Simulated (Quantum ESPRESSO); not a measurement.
# Bands by layer and vacuum level of monolayer H-MoS2

Aim: the bands that angle-resolved photoemission would see on monolayer H-MoS2, and the vacuum level.

What experiments report for this system:
- Band energy, valence band maximum at K above that at Gamma: 0.16 eV (scanning tunnelling spectroscopy; monolayer grown on HOPG; 77 K; Difference of STS thresholds assigned to K and Gamma; monolayer on graphite). “Determination of band alignment in the single-layer MoS2/WSe2 heterojunction”, 2015, pmc:4518320.
- Spin–orbit splitting, valence band splitting at K: 144 meV (ARPES, EDC fit, hv=31 eV; MBE-grown epitaxial monolayer islands on graphene/Ir(111); 20 K; From a fit to the energy distribution curve at K; supported on graphene/Ir(111)). “Narrow photoluminescence peak of epitaxial MoS2 on graphene/Ir(111)”, 2018, arxiv:1809.01886.
- Spin–orbit splitting, valence band splitting at K: 149 meV (nano-ARPES; CVD-grown monolayer transferred onto Au film, annealed in UHV; monolayer transferred onto Au film, substrate interaction renormalizes the bands; not freestanding). “Spectral functions of CVD grown MoS2 monolayers after chemical transfer onto Au surface”, 2020, arxiv:2008.02548.

Program: Quantum ESPRESSO 7.5. Level of theory: DFT, PBE, plane waves, ultrasoft GBRV pseudopotentials, scalar-relativistic, in the first sound run; inputs show where later runs differ. Results are calculated unless marked as measured.

The database entry behind the starting cell differs from later determinations by our own check (about 0.3 % long), so it need not match the best structure at ambient conditions.

## 1. Starting point

Symmetry: P6_3/mmc, No. 194, hexagonal system. The conventional cell has a = 3.169 Å, b = 3.169 Å, c = 12.324 Å, α = 90.00°, β = 90.00°, γ = 120.00°. Mo has 6 S at 2.41 Å nearest. Nearest to S lie 3 Mo at 2.41 Å. Farther neighbours and most contacts between anions are not listed.

## 2. The crystal that the slab is cut from: self-consistent run

The crystal itself, as given and without relaxation, is the reference for what the surface changes.

The input, scf.in:

```
&control
  calculation = 'scf'
  prefix = 'pes'
  outdir = './tmp'
  pseudo_dir = './pp'
  tprnfor = .true.
  tstress = .true.
/
&system
  ibrav = 0
  nat = 6
  ntyp = 2
  ecutwfc = 40.0
  ecutrho = 200.0
  occupations = 'smearing'
  nbnd = 38
  smearing = 'fd'
  degauss = 0.00147
/
&electrons
  conv_thr = 6e-09
  mixing_beta = 0.5
  electron_maxstep = 120
/
ATOMIC_SPECIES
Mo 95.9500 mo_pbe_v1.uspp.F.UPF
S 32.0600 s_pbe_v1.4.uspp.F.UPF
CELL_PARAMETERS angstrom
 3.169000000 0.000000000 0.000000000
 -1.584500000 2.744434505 0.000000000
 0.000000000 0.000000000 12.324000000
ATOMIC_POSITIONS crystal
Mo 0.666666667 0.333333333 0.750000000
Mo 0.333333333 0.666666667 0.250000000
S 0.666666667 0.333333333 0.377000000
S 0.333333333 0.666666667 0.877000000
S 0.666666667 0.333333333 0.123000000
S 0.333333333 0.666666667 0.623000000
K_POINTS automatic
12 12 4 0 0 0
```

Started as:

```
$ OMP_NUM_THREADS=1 mpirun -n 8 pw.x -nk 8 -in scf.in > scf.out
```

Output:

```text
Program PWSCF v.7.5 starts

     This program is part of the open-source Quantum ESPRESSO suite
     for quantum simulation of materials; please cite
         "P. Giannozzi et al., J. Phys.:Condens. Matter 21 395502 (2009);
         "P. Giannozzi et al., J. Phys.:Condens. Matter 29 465901 (2017);
         "P. Giannozzi et al., J. Chem. Phys. 152 154105 (2020);
          URL
     in publications or presentations arising from this work. More details at

     Parallel version (MPI & OpenMP), running on       8 processor cores
     Number of MPI processes:                 8
     Threads/MPI process:                     1

     MPI processes distributed on     1 nodes
     11321 MiB available memory on the printing compute node when the environment starts

     Current dimensions of program PWSCF are:
     Max number of different atomic species (ntypx) = 10
     Max number of k-points (npk) =  40000
     Max angular momentum in pseudopotentials (lmaxx) =  4
     Message from routine setup:
     using ibrav=0 with symmetry is DISCOURAGED, use correct ibrav instead

     K-points division:     npool     =       8
     Subspace diagonalization in iterative solution of the eigenvalue problem:
     a serial algorithm will be used

     G-vector sticks info
     --------------------
     sticks:   dense  smooth     PW     G-vecs:    dense   smooth      PW
     Sum         499     397    121                34659    24645    4289

     Using Slab Decomposition

     bravais-lattice index     =            0
     lattice parameter (alat)  =       5.9885  a.u.
     unit-cell volume          =     723.3082 (a.u.)^3
     number of atoms/cell      =            6
     number of atomic types    =            2
     number of electrons       =        52.00
     number of Kohn-Sham states=           38
     kinetic-energy cutoff     =      40.0000  Ry
     charge density cutoff     =     200.0000  Ry
     scf convergence threshold =      6.0E-09
     mixing beta               =       0.5000
     number of iterations used =            8  plain     mixing
     Exchange-correlation=  SLA  PW   PBX  PBC
                           (   1   4   3   4   0   0   0)

     celldm(1)=   5.988542  celldm(2)=   0.000000  celldm(3)=   0.000000
     celldm(4)=   0.000000  celldm(5)=   0.000000  celldm(6)=   0.000000

     crystal axes: (cart. coord. in units of alat)
               a(1) = (   1.000000   0.000000   0.000000 )
               a(2) = (  -0.500000   0.866025   0.000000 )
               a(3) = (   0.000000   0.000000   3.888924 )

     reciprocal axes: (cart. coord. in units 2 pi/alat)
               b(1) = (  1.000000  0.577350 -0.000000 )
               b(2) = (  0.000000  1.154701  0.000000 )
               b(3) = (  0.000000 -0.000000  0.257141 )

     PseudoPot. # 1 for Mo read from file:
     ./pp/mo_pbe_v1.uspp.F.UPF
     Pseudo is Ultrasoft + core correction, Zval = 14.0
     Generated by new atomic code, or converted to UPF format
     Using radial grid of  889 points,  6 beta functions with:
                l(1) =   0
                l(2) =   0
                l(3) =   1
                l(4) =   1
                l(5) =   2
                l(6) =   2
     Q(r) pseudized with  6 coefficients,  rinner =    1.000   1.000   1.000
                                                       1.000   1.000

     PseudoPot. # 2 for S  read from file:
     ./pp/s_pbe_v1.4.uspp.F.UPF
     Pseudo is Ultrasoft + core correction, Zval =  6.0
     Generated by new atomic code, or converted to UPF format
     Using radial grid of  907 points,  6 beta functions with:
                l(1) =   0
                l(2) =   0
                l(3) =   1
                l(4) =   1
                l(5) =   2
                l(6) =   2
     Q(r) pseudized with  8 coefficients,  rinner =    1.300   1.300   1.300
                                                       1.300   1.300

     atomic species   valence    mass     pseudopotential
     Mo               14.00    95.95000     Mo( 1.00)
     S                 6.00    32.06000     S ( 1.00)

     24 Sym. Ops., with inversion, found (12 have fractional translation)

   Cartesian axes

     site n.     atom                  positions (alat units)
         1        Mo     tau(   1) = (   0.5000000   0.2886751   2.9166930  )
         2        Mo     tau(   2) = (  -0.0000000   0.5773503   0.9722310  )
         3        S      tau(   3) = (   0.5000000   0.2886751   1.4661243  )
         4        S      tau(   4) = (  -0.0000000   0.5773503   3.4105863  )
         5        S      tau(   5) = (   0.5000000   0.2886751   0.4783376  )
         6        S      tau(   6) = (  -0.0000000   0.5773503   2.4227996  )

     number of k points=    57  Fermi-Dirac smearing, width (Ry)=  0.0015
                       cart. coord. in units 2pi/alat
        k(    1) = (   0.0000000   0.0000000   0.0000000), wk =   0.0034722
        k(    2) = (   0.0000000   0.0000000   0.0642851), wk =   0.0069444
        k(    3) = (   0.0000000   0.0000000  -0.1285703), wk =   0.0034722
        k(    4) = (   0.0000000   0.0962250   0.0000000), wk =   0.0208333
        k(    5) = (   0.0000000   0.0962250   0.0642851), wk =   0.0416667
        k(    6) = (   0.0000000   0.0962250  -0.1285703), wk =   0.0208333
        k(    7) = (   0.0000000   0.1924501   0.0000000), wk =   0.0208333
        k(    8) = (   0.0000000   0.1924501   0.0642851), wk =   0.0416667
        k(    9) = (   0.0000000   0.1924501  -0.1285703), wk =   0.0208333
        k(   10) = (   0.0000000   0.2886751   0.0000000), wk =   0.0208333
        k(   11) = (   0.0000000   0.2886751   0.0642851), wk =   0.0416667
        k(   12) = (   0.0000000   0.2886751  -0.1285703), wk =   0.0208333
        k(   13) = (   0.0000000   0.3849002   0.0000000), wk =   0.0208333
        k(   14) = (   0.0000000   0.3849002   0.0642851), wk =   0.0416667
        k(   15) = (   0.0000000   0.3849002  -0.1285703), wk =   0.0208333
        k(   16) = (   0.0000000   0.4811252   0.0000000), wk =   0.0208333
[...]
k(   50) = (   0.2500000   0.4330127   0.0642851), wk =   0.0416667
        k(   51) = (   0.2500000   0.4330127  -0.1285703), wk =   0.0208333
        k(   52) = (   0.2500000   0.5292377   0.0000000), wk =   0.0416667
        k(   53) = (   0.2500000   0.5292377   0.0642851), wk =   0.0833333
        k(   54) = (   0.2500000   0.5292377  -0.1285703), wk =   0.0416667
        k(   55) = (   0.3333333   0.5773503   0.0000000), wk =   0.0069444
        k(   56) = (   0.3333333   0.5773503   0.0642851), wk =   0.0138889
[...]
-50.5603 -50.5603 -24.7005 -24.7005 -24.4809 -24.4809 -24.4809 -24.4809
    -3.8555  -3.8555  -2.5211  -2.5211   4.5595   4.5595   7.7198   7.7198
     7.7198   7.7198   8.4223   8.4223   8.8301   8.8301   8.8301   8.8301
    10.7159  10.7159  13.0854  13.0854  13.0854  13.0854  13.3401  13.3401
    13.3401  13.3401  16.5900  16.5900  19.3007  19.3007

          k = 0.0000 0.0962 0.0000 (  3053 PWs)   bands (ev):

   -50.5577 -50.5577 -24.6954 -24.6953 -24.5075 -24.5075 -24.4870 -24.4869
    -3.8652  -3.5970  -2.7097  -2.2804   4.2442   5.2740   7.2882   7.4764
     7.4984   7.8187   7.8375   8.4187   8.6385   8.6899   8.9341   9.8485
     9.9354  10.7778  12.9637  13.0049  13.0687  13.1180  13.1634  13.2427
    13.3063  13.3120  17.0108  17.1275  19.4818  19.5479

          k = 0.0000 0.0962 0.0643 (  3054 PWs)   bands (ev):

[...]
13.3079  13.3148  17.0310  17.1132  19.5550  19.6872

          k = 0.0000 0.0962-0.1286 (  3038 PWs)   bands (ev):

[...]
13.3131  13.3131  17.0751  17.0751  19.7399  19.7399

          k = 0.0000 0.1925 0.0000 (  3069 PWs)   bands (ev):

[...]
13.6176  13.7549  18.0099  18.2178  19.5375  19.8631

          k = 0.0000 0.1925 0.0643 (  3079 PWs)   bands (ev):

[...]
13.6445  13.7396  18.0441  18.1919  19.5324  19.8200

          k = 0.0000 0.1925-0.1286 (  3074 PWs)   bands (ev):

[...]
13.6975  13.6975  18.1223  18.1223  19.6282  19.6282

          k = 0.0000 0.2887 0.0000 (  3078 PWs)   bands (ev):

[...]
13.9911  14.2255  18.3608  18.6421  19.0500  19.4125

          k = 0.0000 0.2887 0.0643 (  3079 PWs)   bands (ev):

[...]
14.0304  14.1952  18.3145  18.5019  19.1995  19.3714

          k = 0.0000 0.2887-0.1286 (  3080 PWs)   bands (ev):

[...]
14.1172  14.1172  18.3338  18.3338  19.3711  19.3711

          k = 0.0000 0.3849 0.0000 (  3080 PWs)   bands (ev):

[...]
14.2453  14.5783  17.6023  18.3600  18.3836  18.4691

          k = 0.0000 0.3849 0.0643 (  3083 PWs)   bands (ev):

[...]
14.2972  14.5320  17.5848  17.9356  18.5701  18.6563

          k = 0.0000 0.3849-0.1286 (  3086 PWs)   bands (ev):

[...]
14.4173  14.4173  17.6566  17.6566  18.8575  18.8575

          k = 0.0000 0.4811 0.0000 (  3092 PWs)   bands (ev):

[...]
14.6245  14.7778  16.6088  17.2433  17.8832  18.3040

          k = 0.0000 0.4811 0.0643 (  3083 PWs)   bands (ev):

[...]
k = 0.0000 0.4811-0.1286 (  3072 PWs)   bands (ev):

[...]
k = 0.0000-0.5774 0.0000 (  3096 PWs)   bands (ev):

[...]
k = 0.0000-0.5774 0.0643 (  3082 PWs)   bands (ev):

[...]
k = 0.0000-0.5774-0.1286 (  3084 PWs)   bands (ev):

[...]
k = 0.0833 0.1443 0.0000 (  3068 PWs)   bands (ev):

[...]
k = 0.0833 0.1443 0.0643 (  3076 PWs)   bands (ev):

[...]
k = 0.0833 0.1443-0.1286 (  3052 PWs)   bands (ev):

[...]
k = 0.0833 0.2406 0.0000 (  3077 PWs)   bands (ev):

[...]
k = 0.0833 0.2406 0.0643 (  3081 PWs)   bands (ev):

[...]
k = 0.0833 0.2406-0.1286 (  3078 PWs)   bands (ev):

[...]
k = 0.0833 0.3368-0.1286 (  3078 PWs)   bands (ev):

[...]
k = 0.0833 0.4330-0.1286 (  3092 PWs)   bands (ev):

[...]
k = 0.0833 0.5292-0.1286 (  3108 PWs)   bands (ev):

[...]
k = 0.1667 0.2887-0.1286 (  3102 PWs)   bands (ev):

[...]
k = 0.1667 0.3849-0.1286 (  3082 PWs)   bands (ev):

[...]
k = 0.1667 0.4811-0.1286 (  3098 PWs)   bands (ev):

[...]
k = 0.1667 0.5774 0.0000 (  3100 PWs)   bands (ev):

[...]
k = 0.1667 0.5774 0.0643 (  3117 PWs)   bands (ev):

[...]
k = 0.1667 0.5774-0.1286 (  3114 PWs)   bands (ev):

[...]
k = 0.2500 0.4330 0.0000 (  3098 PWs)   bands (ev):

[...]
k = 0.2500 0.4330 0.0643 (  3117 PWs)   bands (ev):

[...]
k = 0.2500 0.4330-0.1286 (  3100 PWs)   bands (ev):

[...]
k = 0.2500 0.5292 0.0000 (  3122 PWs)   bands (ev):

[...]
k = 0.2500 0.5292 0.0643 (  3120 PWs)   bands (ev):

[...]
14.8781  15.2395  17.1918  17.6330  18.2822  19.0958

          k = 0.2500 0.5292-0.1286 (  3118 PWs)   bands (ev):

[...]
15.0423  15.0423  17.5179  17.5179  18.6598  18.6598

          k = 0.3333 0.5774 0.0000 (  3132 PWs)   bands (ev):

[...]
15.2010  15.2010  16.7606  18.0262  18.0263  18.5517

          k = 0.3333 0.5774 0.0643 (  3132 PWs)   bands (ev):

   -50.5158 -50.5158 -24.7721 -24.7721 -24.7279 -24.7279 -24.6123 -24.6123
    -1.6510  -1.6510  -1.5975  -1.5975   4.8034   4.9187   5.6264   5.6264
     6.1157   6.3017   6.6475   6.6475   7.3828   7.3828   8.2097   8.2097
    10.2352  10.3484  12.0331  12.0331  12.9565  13.6663  13.8356  13.8356
    15.1734  15.1734  17.0214  18.1353  18.1353  18.2520

          k = 0.3333 0.5774-0.1286 (  3114 PWs)   bands (ev):

   -50.5158 -50.5158 -24.7721 -24.7721 -24.7279 -24.7279 -24.6123 -24.6123
    -1.6510  -1.6510  -1.5975  -1.5975   4.8574   4.8574   5.6441   5.6441
     6.2120   6.2120   6.5539   6.5539   7.5547   7.5547   8.1082   8.1082
    10.2873  10.2873  12.0338  12.0338  13.2866  13.2866  13.8562  13.8562
    15.1455  15.1455  17.6206  17.6206  18.2673  18.2673

     the Fermi energy is    11.4198 ev

!    total energy              =    -375.45711621 Ry
     estimated scf accuracy    <          2.0E-09 Ry
     smearing contrib. (-TS)   =      -0.00000000 Ry
     internal energy E=F+TS    =    -375.45711621 Ry

     The total energy is F=E-TS. E is the sum of the following terms:
     one-electron contribution =    -171.00707141 Ry
     hartree contribution      =     107.86278123 Ry
     xc contribution           =     -72.61783827 Ry
     ewald contribution        =    -239.69498776 Ry

     convergence has been achieved in   9 iterations

     Forces acting on atoms (cartesian axes, Ry/au):

     atom    1 type  1   force =    -0.00000000    0.00000000    0.00000000
     atom    2 type  1   force =     0.00000000   -0.00000000    0.00000000
     atom    3 type  2   force =    -0.00000000   -0.00000000   -0.00325723
     atom    4 type  2   force =     0.00000000    0.00000000   -0.00325723
     atom    5 type  2   force =    -0.00000000   -0.00000000    0.00325723
     atom    6 type  2   force =     0.00000000    0.00000000    0.00325723

     Total force =     0.006514     Total SCF correction =     0.000035

     Computing stress (Cartesian axis) and pressure

          total   stress  (Ry/bohr**3)                   (kbar)     P=       17.13
   0.00010772   0.00000000   0.00000000           15.85        0.00        0.00
   0.00000000   0.00010772   0.00000000            0.00       15.85        0.00
   0.00000000   0.00000000   0.00013396            0.00        0.00       19.71

     XML data file, charge density, pseudopotentials, collected wavefunctions

     Called by init_run:

     Called by electrons:

     Called by c_bands:

     Called by *egterg:

     Called by h_psi:
                                        0.00s GPU  (     374 calls)

     General routines

     Parallel routines

=------------------------------------------------------------------------------=
   JOB DONE.
=------------------------------------------------------------------------------=
```

It took 22 s on 8 MPI ranks of Arm Neoverse V1, shared host.

Numbers from this step:

- free energy: -5108.3543 eV
- Fermi energy: 11.42 eV
- pressure: 1.713 GPa
- gap on the k-mesh: 0.8877 eV

At this level the gap is 0.89 eV on the k-mesh of the self-consistent run, which can miss the band edges.

[end of part 1 of 11]

[Logs are printed without paths, hosts, clocks, repeated set-up lines and the standing remarks that a program may print on its own settings, such as how far it seeks lower states.]

[Hosts, paths, dates, database ids (printed as entryN), source tags and the programs' standing remarks are cut or masked in the printed files.]

[Maps of the electrostatic potential energy from the unnamed code leave out the sawtooth potential of an applied field or a dipole correction, so their vacuum need not be flat; work functions include it.]
